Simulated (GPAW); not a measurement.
# N K ELNES/XANES of BN (P6_3mc) from DFT, part 2 of 4

How does the N K edge of BN (P6_3mc) move when the bonds are compressed or stretched?

GPAW 26.7.0; X-ray absorption from dipole matrix elements to empty bands, plane-wave PAW LDA.

So far. Step 2 (The field without a hole): The mesh shows a gap of 5.11 eV, so the hole is first treated in a charged cell, without the excited electron.

The database entry behind the starting cell has ideal inner coordinates that were not refined, so it need not match the best structure at ambient conditions.

### Step 4. Spectrum with FCH, N atom 1

The holes are 4.9 Å apart. In GPAW the data set carries the hole's charge, so charge=0 means a charged cell and charge=-1 a neutral one. The excited electron is left out and a uniform background balances the charge. After the field has converged, empty bands are computed with the density fixed and the dipole matrix elements are summed.

The absorber has 3 B at 1.56 Å and 1 B at 1.57 Å (tetrahedral, site symmetry 3m).

xas.py

```python
import numpy as np
from ase import Atoms
from ase.parallel import parprint, paropen
from gpaw import GPAW, PW, FermiDirac, Mixer, MixerDif, setup_paths
from gpaw.test import gen
setup_paths.insert(0, '.')
gen('N', name='fch1s', xcname='LDA', corehole=(1, 0, 1), write_xml=True)
from gpaw.mpi import world
world.barrier()

atoms = Atoms('N8B8',
    cell=[[-1.268, -2.19624042, -4.199],
     [1.268, 2.19624042, -4.199],
     [5.072, 0, 0]],
    scaled_positions=[[0.22916667, 0.89583333, 0.83333333],
     [0.72916667, 0.39583333, 0.83333333],
     [0.22916667, 0.89583333, 0.33333333],
     [0.72916667, 0.39583333, 0.33333333],
     [0.64583333, 0.97916667, 0.16666667],
     [0.14583333, 0.47916667, 0.16666667],
     [0.64583333, 0.97916667, 0.66666667],
     [0.14583333, 0.47916667, 0.66666667],
     [0.41666667, 0.08333333, 0.83333333],
     [0.91666667, 0.58333333, 0.83333333],
     [0.41666667, 0.08333333, 0.33333333],
     [0.91666667, 0.58333333, 0.33333333],
     [0.83333333, 0.16666667, 0.16666667],
     [0.33333333, 0.66666667, 0.16666667],
     [0.83333333, 0.16666667, 0.66666667],
     [0.33333333, 0.66666667, 0.66666667]],
    pbc=True)
atoms.calc = calc = GPAW(legacy_gpaw=True, mode=PW(500, force_complex_dtype=True), xc='LDA', setups={0: 'fch1s'},
    kpts={'size': (5, 5, 5), 'gamma': True}, occupations=FermiDirac(0.02),
    charge=0, mixer=Mixer(0.1, 5, 50), maxiter=150,
    convergence={'density': 0.0001, 'eigenstates': 1e-6}, txt='scf.txt')
energy = atoms.get_potential_energy() + calc.get_reference_energy()
ef = calc.get_fermi_level()
out = dict(energy=energy, fermi=ef, forces=atoms.get_forces().tolist())
parprint(f'all-electron energy {energy:.4f} eV, Fermi level {ef:.4f} eV')
ev = np.array([[calc.get_eigenvalues(k, s) for k in range(len(calc.get_ibz_k_points()))] for s in range(calc.get_number_of_spins())])
out['homo'], out['lumo'], out['counts'] = ev[ev < ef].max(), ev[ev > ef].min(), sorted(set((ev < ef).sum((0, 2)).tolist()))
out['filled'] = (ev[:, 0] < ef).sum(1).tolist()

from ase.units import Ha
from gpaw.xas import dipole_matrix_elements
nb = int(calc.get_number_of_electrons() / 2) + 59
top, nb = nb, nb + 8 + nb // 12
nscf = calc.fixed_density(kpts={'size': (6, 6, 6), 'gamma': True}, nbands=nb,
    convergence={'bands': top, 'eigenstates': 5e-3}, maxiter=60, txt='nscf.txt')
cell = atoms.cell.array
ops = [cell.T @ U.T @ np.linalg.inv(cell.T) for U in nscf.wfs.kd.symmetry.op_scc]
filled = [32]  # bands filled in the ground state, by spin
E = np.arange(-6, 34, 0.1)
fwhm = np.interp(E, [4, 25], [0.9, 3.5])
Y, X, zero, highest = 0, 0, 1e9, 1e9
for spin in range(nscf.get_number_of_spins()):
    wfs = nscf.wfs
    mine = wfs.bd.get_slice()  # this rank's bands
    A = dipole_matrix_elements(wfs.setups[0])
    eps = np.zeros((wfs.kd.nibzkpts, nb))
    d = np.zeros((3, A.shape[1], wfs.kd.nibzkpts, nb), complex)
    for kpt in wfs.kpt_u:
        if kpt.s == spin and 0 in kpt.P_ani:
            eps[kpt.k, mine] = kpt.eps_n * Ha
            d[:, :, kpt.k, mine] = (kpt.weight * wfs.nspins / 2) ** 0.5 * np.inner(A, kpt.P_ani[0])
    world.sum(eps)
    world.sum(d)
    T = np.einsum('amkn,bmkn->abkn', d, d.conj()).real
    T = sum(np.einsum('ai,ijkn,bj->abkn', R, T, R) for R in ops) / len(ops)
    empty = np.ones_like(eps, bool) & (np.arange(nb) >= filled[spin])
    zero, highest = min(zero, eps[empty].min()), min(highest, eps[:, top - 1].min())
    lines = [(eps, T, empty)] if spin == 0 else lines + [(eps, T, empty)]
for eps, T, empty in lines:
    f = np.einsum('aakn->akn', T).reshape(3, -1)
    x = eps.ravel() - zero
    w = np.interp(x, E, fwhm) / 2.35482
    g = np.exp(-0.5 * ((E[:, None] - x) / w) ** 2) / (w * (2 * np.pi) ** 0.5)
    Y = Y + (f * empty.ravel()) @ g.T
    X = X + (f * ~empty.ravel()) @ g.T
out.update(E=E.round(2).tolist(), xas=Y.tolist(), xes=X.tolist(), zero=zero, valid=highest - zero, nk=len(eps), nb=nb)
for i in range(0, len(E), 10):
    parprint(f'{E[i]:7.2f}', *(f'{v:10.3e}' for v in Y[:, i]))
import json
with paropen('out.json', 'w') as f:
    json.dump(out, f)
```

Started as:

```bash
$ OMP_NUM_THREADS=1 mpirun -n 4 gpaw python xas.py
```

Numbers of over 12 decimals in the logs are rounded to 6 here.

Log:

```text
Input parameters:
  convergence: {density: 0.0001,
                eigenstates: 1e-06}
  kpts: {gamma: True,
         size: (5, 5, 5)}
  maxiter: 150
  mixer: {backend: pulay,
          beta: 0.1,
          method: separate,
          nmaxold: 5,
          weight: 50}
  mode: {ecut: 500.0,
         force_complex_dtype: True,
         name: pw}
  occupations: {fixmagmom: False,
                name: fermi-dirac,
                width: 0.02}
  setups: {0: fch1s}

Initialize ...

[... PAW data sets ...]

Reference energy: -16651.169573  # eV

Spin-paired calculation

[... convergence settings ...]
Symmetries present (total): 1
  [... symmetry matrices ...]

125 k-points: 5 x 5 x 5 Monkhorst-Pack grid
63 k-points in the irreducible part of the Brillouin zone
       k-points in crystal coordinates                weights
   0:     0.00000000    0.00000000    0.00000000          1/125
   1:     0.00000000    0.00000000    0.20000000          2/125
   2:     0.00000000    0.00000000    0.40000000          2/125
   3:     0.00000000    0.20000000   -0.40000000          2/125
   4:     0.00000000    0.20000000   -0.20000000          2/125
   5:     0.00000000    0.20000000    0.00000000          2/125
   6:     0.00000000    0.20000000    0.20000000          2/125
   7:     0.00000000    0.20000000    0.40000000          2/125
   8:     0.00000000    0.40000000   -0.40000000          2/125
   9:     0.00000000    0.40000000   -0.20000000          2/125
          ...
  62:     0.40000000    0.40000000    0.40000000          2/125

Wave functions: Plane wave expansion
  Cutoff energy: 500.000 eV
  Number of coefficients (min, max): 2361, 2392
  Pulay-stress correction: 0.000000 eV/Ang^3 (de/decut=0.000000)
  Using FFTW library
  Wavefunction extrapolation:
    Improved wavefunction reuse through dual PAW basis

Occupation numbers: Fermi-Dirac:
  width: 0.0200  # eV

Eigensolver
   Davidson(niter=2)

Densities:
  Coarse grid: 27*27*27 grid
  Fine grid: 54*54*54 grid
  Total Charge: 1.000000

Density mixing:
  Method: separate
  Backend: pulay
  Linear mixing parameter: 0.1
  old densities: 5
  Width of damping distribution: 1.1
  Damping of long wavelength oscillations: 50

[... Hamiltonian set-up ...]
Number of atoms: 16
Number of atomic orbitals: 64
Number of bands in calculation: 43
Number of valence electrons: 64
Bands to converge: occupied

... initialized

Initializing position-dependent things.

Density initialized from atomic densities
Creating initial wave functions:
  43 bands from LCAO basis set

           B     B

           B   N B   N
       B   N B   N

           B     B

Atomic positions and initial magnetic moments

Positions:
   0 N      5.072000    1.464160   -4.723875    ( 0.0000,  0.0000,  0.0000)
   1 N      3.804000   -0.732080   -4.723875    ( 0.0000,  0.0000,  0.0000)
   2 N      2.536000    1.464160   -4.723875    ( 0.0000,  0.0000,  0.0000)
   3 N      1.268000   -0.732080   -4.723875    ( 0.0000,  0.0000,  0.0000)
   4 N      1.268000    0.732080   -6.823375    ( 0.0000,  0.0000,  0.0000)
   5 N      1.268000    0.732080   -2.624375    ( 0.0000,  0.0000,  0.0000)
   6 N      3.804000    0.732080   -6.823375    ( 0.0000,  0.0000,  0.0000)
[...]
13 B      1.268000    0.732080   -4.199000    ( 0.0000,  0.0000,  0.0000)
  14 B      2.536000   -1.464160   -4.199000    ( 0.0000,  0.0000,  0.0000)
  15 B      3.804000    0.732080   -4.199000    ( 0.0000,  0.0000,  0.0000)

Unit cell:
           periodic     x           y           z      points  spacing
  1. axis:    yes   -1.268000   -2.196240   -4.199000    27     0.1442
  2. axis:    yes    1.268000    2.196240   -4.199000    27     0.1442
  3. axis:    yes    5.072000    0.000000    0.000000    27     0.1627

  Lengths:   4.905395   4.905395   5.072000
  Angles:   75.019462 104.980538  62.260033

Effective grid spacing dv^(1/3) = 0.1681

iter:   1  -185.108648
iter:   2  -181.818795   -1.28  -0.77
iter:   3  -176.904680   -0.69  -0.85
iter:   4  -176.564484   -1.99  -1.19
iter:   5  -176.445803   -2.38  -1.42
iter:   6  -176.436893   -2.33  -1.81
iter:   7  -176.414213c  -2.38  -2.02
iter:   8  -176.403286   -3.92  -2.23
iter:   9  -176.455017   -2.65  -2.40
iter:  10  -176.407379   -2.14  -1.95
iter:  11  -176.398749   -3.56  -2.40
iter:  12  -176.399326c  -3.85  -3.16
iter:  13  -176.398645c  -4.44  -2.94
iter:  14  -176.398767c  -5.22  -3.90
iter:  15  -176.398669c  -4.76  -3.29
iter:  16  -176.398653c  -6.82c -3.68
iter:  17  -176.398645c  -6.11c -3.87
iter:  18  -176.398647c  -6.63c -4.46c

Converged after 18 iterations.

Dipole moment: (-0.499180, -1.206631, -9.880869) |e|*Ang

Energy contributions relative to reference atoms: (reference = -16651.169573)

Kinetic:        +86.621213
Potential:     -103.431888
External:        +0.000000
XC:            -158.970840
Entropy (-ST):   -0.000000
Local:           -0.617133
SIC:             +0.000000
--------------------------
Free energy:   -176.398647
Extrapolated:  -176.398647

Showing only first 2 kpts
 Kpt  Band  Eigenvalues  Occupancy
  0    30     10.05628    2.00000
  0    31     10.12079    2.00000
  0    32     15.69657    0.00000
  0    33     16.51103    0.00000

  1    30      9.54825    2.00000
  1    31      9.88706    2.00000
  1    32     16.20766    0.00000
[...]
Fermi level: 11.51991

Gap: 5.216 eV
Transition (v -> c):
  (s=0, k=0, n=31, [0.00, 0.00, 0.00]) -> (s=0, k=38, n=32, [0.40, -0.40, -0.40])
Direct/indirect transitions are different
Direct gap: 5.576 eV
Transition at: (s=0, k=0, n=31, [0.00, 0.00, 0.00])

Forces in eV/Ang:
  0 N    -0.08099    0.04687   -0.15985
  1 N     0.12556   -0.07246   -0.20812
  2 N     0.09172    0.19553   -0.14832
  3 N    -0.12344   -0.17715   -0.14841
  4 N    -0.28249    0.16306    0.72979
  5 N    -0.34311    0.19806   -0.60693
  6 N     0.25338   -0.22028    0.07888
[...]
13 B     2.16837   -1.25197    1.19031
 14 B     0.07936    2.54071    1.01499
 15 B    -2.16067   -1.33916    1.01503
Scalar-relativistic atomic LDA calculation for N (Nitrogen, Z=7)
Core hole in 1s state (1s occupation: 1.0)
300 radial gridpoints.
|------------------------------------------------|
|------------------------------------------------|
[... the atom generator's iteration count ...]

Energy contributions:
-------------------------
Kinetic:      +38.530757
XC:            -4.452581
Potential:    -72.816894
-------------------------
Total:        -38.738717

state      eigenvalue         ekin         rmax
-----------------------------------------------
1s^1.0 :   -16.643762    23.347388        0.145
2s^2.0 :    -1.332146     3.154276        0.915
2p^3.0 :    -0.925852     2.958273        0.782
-----------------------------------------------
(units: Bohr and Hartree)

Generating PAW setup
Kinetic energy of the core from tauc = 23.362075
Cutoffs:
rc(s)=1.140
rc(p)=1.000
rc(d)=1.090
rc(vbar)=1.120
rc(comp)=1.090
rc(nct)=1.140

Kinetic energy of the core states: 23.347388
Charge: 1.0
Core electrons: 1.0
Valence electrons: 5.0
Pseudo-core charge: 0.003881
Shape function alpha=8.417
Pseudo-electron charge 4.904142
state    eigenvalue         norm
--------------------------------
2s(2) :    -1.332146     1.098259
*s    :    -0.332146
2p(3) :    -0.925852     0.901248
*p    :     0.074148
*d    :     0.000000
--------------------------------

Diagonalizing with gridspacing h=0.050

state   all-electron     PAW
-------------------------------
2s:      -1.332146    -1.333594
2p:      -0.925852    -0.929974
*d:                   -0.063788
*f:                   -0.013854
-------------------------------
all-electron energy -16827.5682 eV, Fermi level 11.5199 eV
[...]
31.00  3.957e-05  3.931e-05  2.831e-05
  32.00  5.713e-05  5.628e-05  3.894e-05
  33.00  7.392e-05  7.264e-05  5.055e-05
```

Wall time 3.4 min (4 MPI ranks of Arm Neoverse V1, shared host); peak memory 0.53 GiB.

The N K spectrum, N atom 1, full core hole (charged cell) (energy from the lowest empty level; intensity scaled to a mean of 1 over the first 20 eV; polarised curves are means over the symmetry-equivalent atoms):

| E (eV) | isotropic | ε ⊥ c | ε ∥ c |
| --- | --- | --- | --- |
| -2.0 | 0.00 | 0.00 | 0.00 |
| -1.5 | 0.00 | 0.00 | 0.00 |
| -1.0 | 0.00 | 0.00 | 0.00 |
| -0.5 | 0.00 | 0.00 | 0.00 |
| 0.0 | 0.03 | 0.04 | 0.02 |
| 0.5 | 0.15 | 0.17 | 0.11 |
| 1.0 | 0.43 | 0.45 | 0.39 |
| 1.5 | 0.82 | 0.77 | 0.92 |
| 2.0 | 1.18 | 1.03 | 1.46 |
| 2.5 | 1.44 | 1.26 | 1.81 |
| 3.0 | 1.72 | 1.48 | 2.20 |
| 3.5 | 1.78 | 1.57 | 2.19 |
| 4.0 | 1.87 | 1.75 | 2.11 |
| 4.5 | 2.10 | 1.98 | 2.34 |
| 5.0 | 2.46 | 2.57 | 2.24 |
| 5.5 | 2.43 | 2.73 | 1.83 |
| 6.0 | 2.12 | 2.43 | 1.49 |
| 6.5 | 1.96 | 2.24 | 1.41 |
| 7.0 | 1.82 | 2.01 | 1.43 |
| 7.5 | 1.63 | 1.68 | 1.53 |
| 8.0 | 1.55 | 1.45 | 1.75 |
| 8.5 | 1.58 | 1.37 | 2.01 |
| 9.0 | 1.62 | 1.40 | 2.07 |
| 9.5 | 1.55 | 1.45 | 1.76 |
| 10.0 | 1.36 | 1.42 | 1.24 |
| 10.5 | 1.09 | 1.24 | 0.79 |
| 11.0 | 0.80 | 0.94 | 0.52 |
| 11.5 | 0.54 | 0.62 | 0.38 |
| 12.0 | 0.35 | 0.38 | 0.29 |
| 12.5 | 0.26 | 0.28 | 0.24 |
| 13.0 | 0.27 | 0.29 | 0.22 |
| 13.5 | 0.35 | 0.38 | 0.27 |
| 14.0 | 0.46 | 0.51 | 0.36 |
| 14.5 | 0.55 | 0.60 | 0.44 |
| 15.0 | 0.56 | 0.61 | 0.48 |
| 15.5 | 0.51 | 0.53 | 0.46 |
| 16.0 | 0.41 | 0.41 | 0.41 |
| 16.5 | 0.31 | 0.29 | 0.34 |
| 17.0 | 0.24 | 0.21 | 0.29 |
| 17.5 | 0.21 | 0.18 | 0.28 |
| 18.0 | 0.23 | 0.18 | 0.33 |
| 18.5 | 0.27 | 0.20 | 0.41 |
| 19.0 | 0.31 | 0.22 | 0.50 |
| 19.5 | 0.35 | 0.24 | 0.57 |
| 20.0 | 0.36 | 0.25 | 0.59 |
| 20.5 | 0.36 | 0.26 | 0.56 |
| 21.0 | 0.35 | 0.27 | 0.51 |
| 21.5 | 0.34 | 0.29 | 0.44 |

Main maxima below 21 eV (height): 5.2 eV (2.52), 9.0 eV (1.62) and 14.9 eV (0.57). A K edge sees empty p states; a tetrahedral site has σ* states alone, so there is no π* peak.

The hole costs E(hole) − E(ground) = 390.71 eV, and the lowest empty level of the hole cell on the spectrum's mesh lies at 15.15 eV, which puts the zero at 405.86 eV. One term is added: -7.76 eV, since the hole is spin-paired here and a spin-polarised one costs that much less in the free atom (computed apart). The photon energy is then 398.10 eV. The functional and the charged cell's background leave an error in such absolute values: in the free atom LDA prices this hole 3.5 eV below PBE (computed apart), and PBE is itself good to a few eV.

### Step 5. Reference energy of the supercell

The cell changes for the next run, so it gets a reference energy of its own.

The cell differs from the one that the last finished run ended in (a 4.905 → 4.805 Å, b 4.905 → 4.805 Å, c 5.072 → 4.968 Å).

scf.py

```python
import numpy as np
from ase import Atoms
from ase.parallel import parprint, paropen
from gpaw import GPAW, PW, FermiDirac, Mixer, MixerDif, setup_paths
from gpaw.test import gen
setup_paths.insert(0, '.')
gen('N', name='nch1s', xcname='LDA', corehole=(1, 0, 0), write_xml=True)
from gpaw.mpi import world
world.barrier()

atoms = Atoms('N8B8',
    cell=[[-1.24211519, -2.15140661, -4.11328207],
     [1.24211519, 2.15140661, -4.11328207],
     [4.96846074, 0, 0]],
    scaled_positions=[[0.22916667, 0.89583333, 0.83333333],
     [0.72916667, 0.39583333, 0.83333333],
     [0.22916667, 0.89583333, 0.33333333],
     [0.72916667, 0.39583333, 0.33333333],
     [0.64583333, 0.97916667, 0.16666667],
     [0.14583333, 0.47916667, 0.16666667],
     [0.64583333, 0.97916667, 0.66666667],
     [0.14583333, 0.47916667, 0.66666667],
     [0.41666667, 0.08333333, 0.83333333],
     [0.91666667, 0.58333333, 0.83333333],
     [0.41666667, 0.08333333, 0.33333333],
     [0.91666667, 0.58333333, 0.33333333],
     [0.83333333, 0.16666667, 0.16666667],
     [0.33333333, 0.66666667, 0.16666667],
     [0.83333333, 0.16666667, 0.66666667],
     [0.33333333, 0.66666667, 0.66666667]],
    pbc=True)
atoms.calc = calc = GPAW(legacy_gpaw=True, mode=PW(500, force_complex_dtype=True), xc='LDA', setups={0: 'nch1s'},
    kpts={'size': (5, 5, 5), 'gamma': True}, occupations=FermiDirac(0.02),
    charge=0, mixer=Mixer(0.1, 5, 50), maxiter=150,
    convergence={'density': 0.0001, 'eigenstates': 1e-6}, txt='scf.txt')
energy = atoms.get_potential_energy() + calc.get_reference_energy()
ef = calc.get_fermi_level()
out = dict(energy=energy, fermi=ef, forces=atoms.get_forces().tolist())
parprint(f'all-electron energy {energy:.4f} eV, Fermi level {ef:.4f} eV')
ev = np.array([[calc.get_eigenvalues(k, s) for k in range(len(calc.get_ibz_k_points()))] for s in range(calc.get_number_of_spins())])
out['homo'], out['lumo'], out['counts'] = ev[ev < ef].max(), ev[ev > ef].min(), sorted(set((ev < ef).sum((0, 2)).tolist()))
out['filled'] = (ev[:, 0] < ef).sum(1).tolist()
import json
with paropen('out.json', 'w') as f:
    json.dump(out, f)
```

Started as:

```bash
$ OMP_NUM_THREADS=1 mpirun -n 4 gpaw python scf.py
```

Log:

```text
Input parameters:
  convergence: {density: 0.0001,
                eigenstates: 1e-06}
  kpts: {gamma: True,
         size: (5, 5, 5)}
  maxiter: 150
  mixer: {backend: pulay,
          beta: 0.1,
          method: separate,
          nmaxold: 5,
          weight: 50}
  mode: {ecut: 500.0,
         force_complex_dtype: True,
         name: pw}
  occupations: {fixmagmom: False,
                name: fermi-dirac,
[...]
2s(2) :    -0.676924     1.071713
*s    :     0.323076
2p(3) :    -0.265967     0.952074
*p    :     0.734033
*d    :     0.000000
--------------------------------

Diagonalizing with gridspacing h=0.050

state   all-electron     PAW
-------------------------------
2s:      -0.676924    -0.677975
2p:      -0.265967    -0.268121
*d:                    0.048644
*f:                    0.076426
-------------------------------
all-electron energy -17217.9927 eV, Fermi level 12.6957 eV
[key lines of the parts left out:]
Converged after 12 iterations.
Dipole moment: (-0.767237, -1.328806, -9.532333) |e|*Ang
Free energy:   -150.082908
Fermi level: 12.69568
```

The job ended after 46 s (4 MPI ranks; peak memory 0.28 GiB; 3.1 min of CPU time).

Reference energy: -17217.993 eV with the cores included.

### Step 6. Spectrum with FCH, N atom 1

Shorter bonds are expected to push antibonding states and scattering resonances up, and longer ones down; the cell is scaled to test that.

Changed against the first core-hole run: volume scale from 1 to 0.94.

Changes to xas.py since step 4:

```diff
@@ -11,5 +11,5 @@
 atoms = Atoms('N8B8',
-    cell=[[-1.268, -2.19624042, -4.199],
-     [1.268, 2.19624042, -4.199],
-     [5.072, 0, 0]],
+    cell=[[-1.24211519, -2.15140661, -4.11328207],
+     [1.24211519, 2.15140661, -4.11328207],
+     [4.96846074, 0, 0]],
     scaled_positions=[[0.22916667, 0.89583333, 0.83333333],
@@ -45,3 +45,3 @@
 from gpaw.xas import dipole_matrix_elements
-nb = int(calc.get_number_of_electrons() / 2) + 59
+nb = int(calc.get_number_of_electrons() / 2) + 55
 top, nb = nb, nb + 8 + nb // 12
```

Started as:

```bash
$ OMP_NUM_THREADS=1 mpirun -n 4 gpaw python xas.py
```

Log:

```text
Input parameters:
  convergence: {density: 0.0001,
                eigenstates: 1e-06}
  kpts: {gamma: True,
         size: (5, 5, 5)}
  maxiter: 150
  mixer: {backend: pulay,
          beta: 0.1,
          method: separate,
          nmaxold: 5,
          weight: 50}
  mode: {ecut: 500.0,
         force_complex_dtype: True,
         name: pw}
  occupations: {fixmagmom: False,
                name: fermi-dirac,
[...]
*p    :     0.074148
*d    :     0.000000
--------------------------------

Diagonalizing with gridspacing h=0.050

state   all-electron     PAW
-------------------------------
2s:      -1.332146    -1.333594
2p:      -0.925852    -0.929974
*d:                   -0.063788
*f:                   -0.013854
-------------------------------
all-electron energy -16828.2649 eV, Fermi level 12.6322 eV
[...]
32.00  2.897e-05  2.770e-05  2.148e-05
  33.00  3.494e-05  3.342e-05  2.447e-05
[key lines of the parts left out:]
Converged after 22 iterations.
Dipole moment: (-0.437041, -1.119094, -9.564449) |e|*Ang
Free energy:   -177.095311
Fermi level: 12.63224
```

It took 2.9 min on 4 MPI ranks; peak memory 0.5 GiB; 12 min of CPU time.

| E (eV) | first run | this run |
| --- | --- | --- |
| -2.0 | 0.00 | 0.00 |
| -1.0 | 0.00 | 0.00 |
| 0.0 | 0.03 | 0.02 |
| 1.0 | 0.43 | 0.22 |
| 2.0 | 1.18 | 0.88 |
| 3.0 | 1.72 | 1.39 |
| 4.0 | 1.87 | 1.59 |
| 5.0 | 2.46 | 1.78 |
| 6.0 | 2.12 | 2.22 |
| 7.0 | 1.82 | 1.84 |
| 8.0 | 1.55 | 1.65 |
| 9.0 | 1.62 | 1.59 |
| 10.0 | 1.36 | 1.66 |
| 11.0 | 0.80 | 1.34 |
| 12.0 | 0.35 | 0.81 |
| 13.0 | 0.27 | 0.40 |
| 14.0 | 0.46 | 0.33 |
| 15.0 | 0.56 | 0.49 |
| 16.0 | 0.41 | 0.54 |
| 17.0 | 0.24 | 0.39 |
| 18.0 | 0.23 | 0.24 |
| 19.0 | 0.31 | 0.23 |
| 20.0 | 0.36 | 0.31 |

Against the first run the r.m.s. difference is 21 %. A shift of +0.6 eV leaves 11 %. The highest intensity below 16 eV goes from 5.2 eV (2.52) to 5.8 eV (2.25).

The photon energy of the zero moves by -0.10 eV.

(Continued in part 3 of 4.)

[Banner, clock and machine lines of the logs are left out without a mark of their own.]

[Logs are printed without paths, hosts, clocks, repeated set-up lines and the standing remarks that a program may print on its own settings, such as how far it seeks lower states.]

[Hosts, paths, dates, database ids (printed as entryN), source tags and the programs' standing remarks are cut or masked in the printed files.]

[Lists of maxima count a maximum above −3 eV only where it reaches 4 % of the highest in the window and stands out from its surroundings by 2 % of it (1.5 % where it reaches 55 %); shoulders and weaker maxima are passed over, and of the rest the first, up to two pre-edge ones and the few strongest are named.]
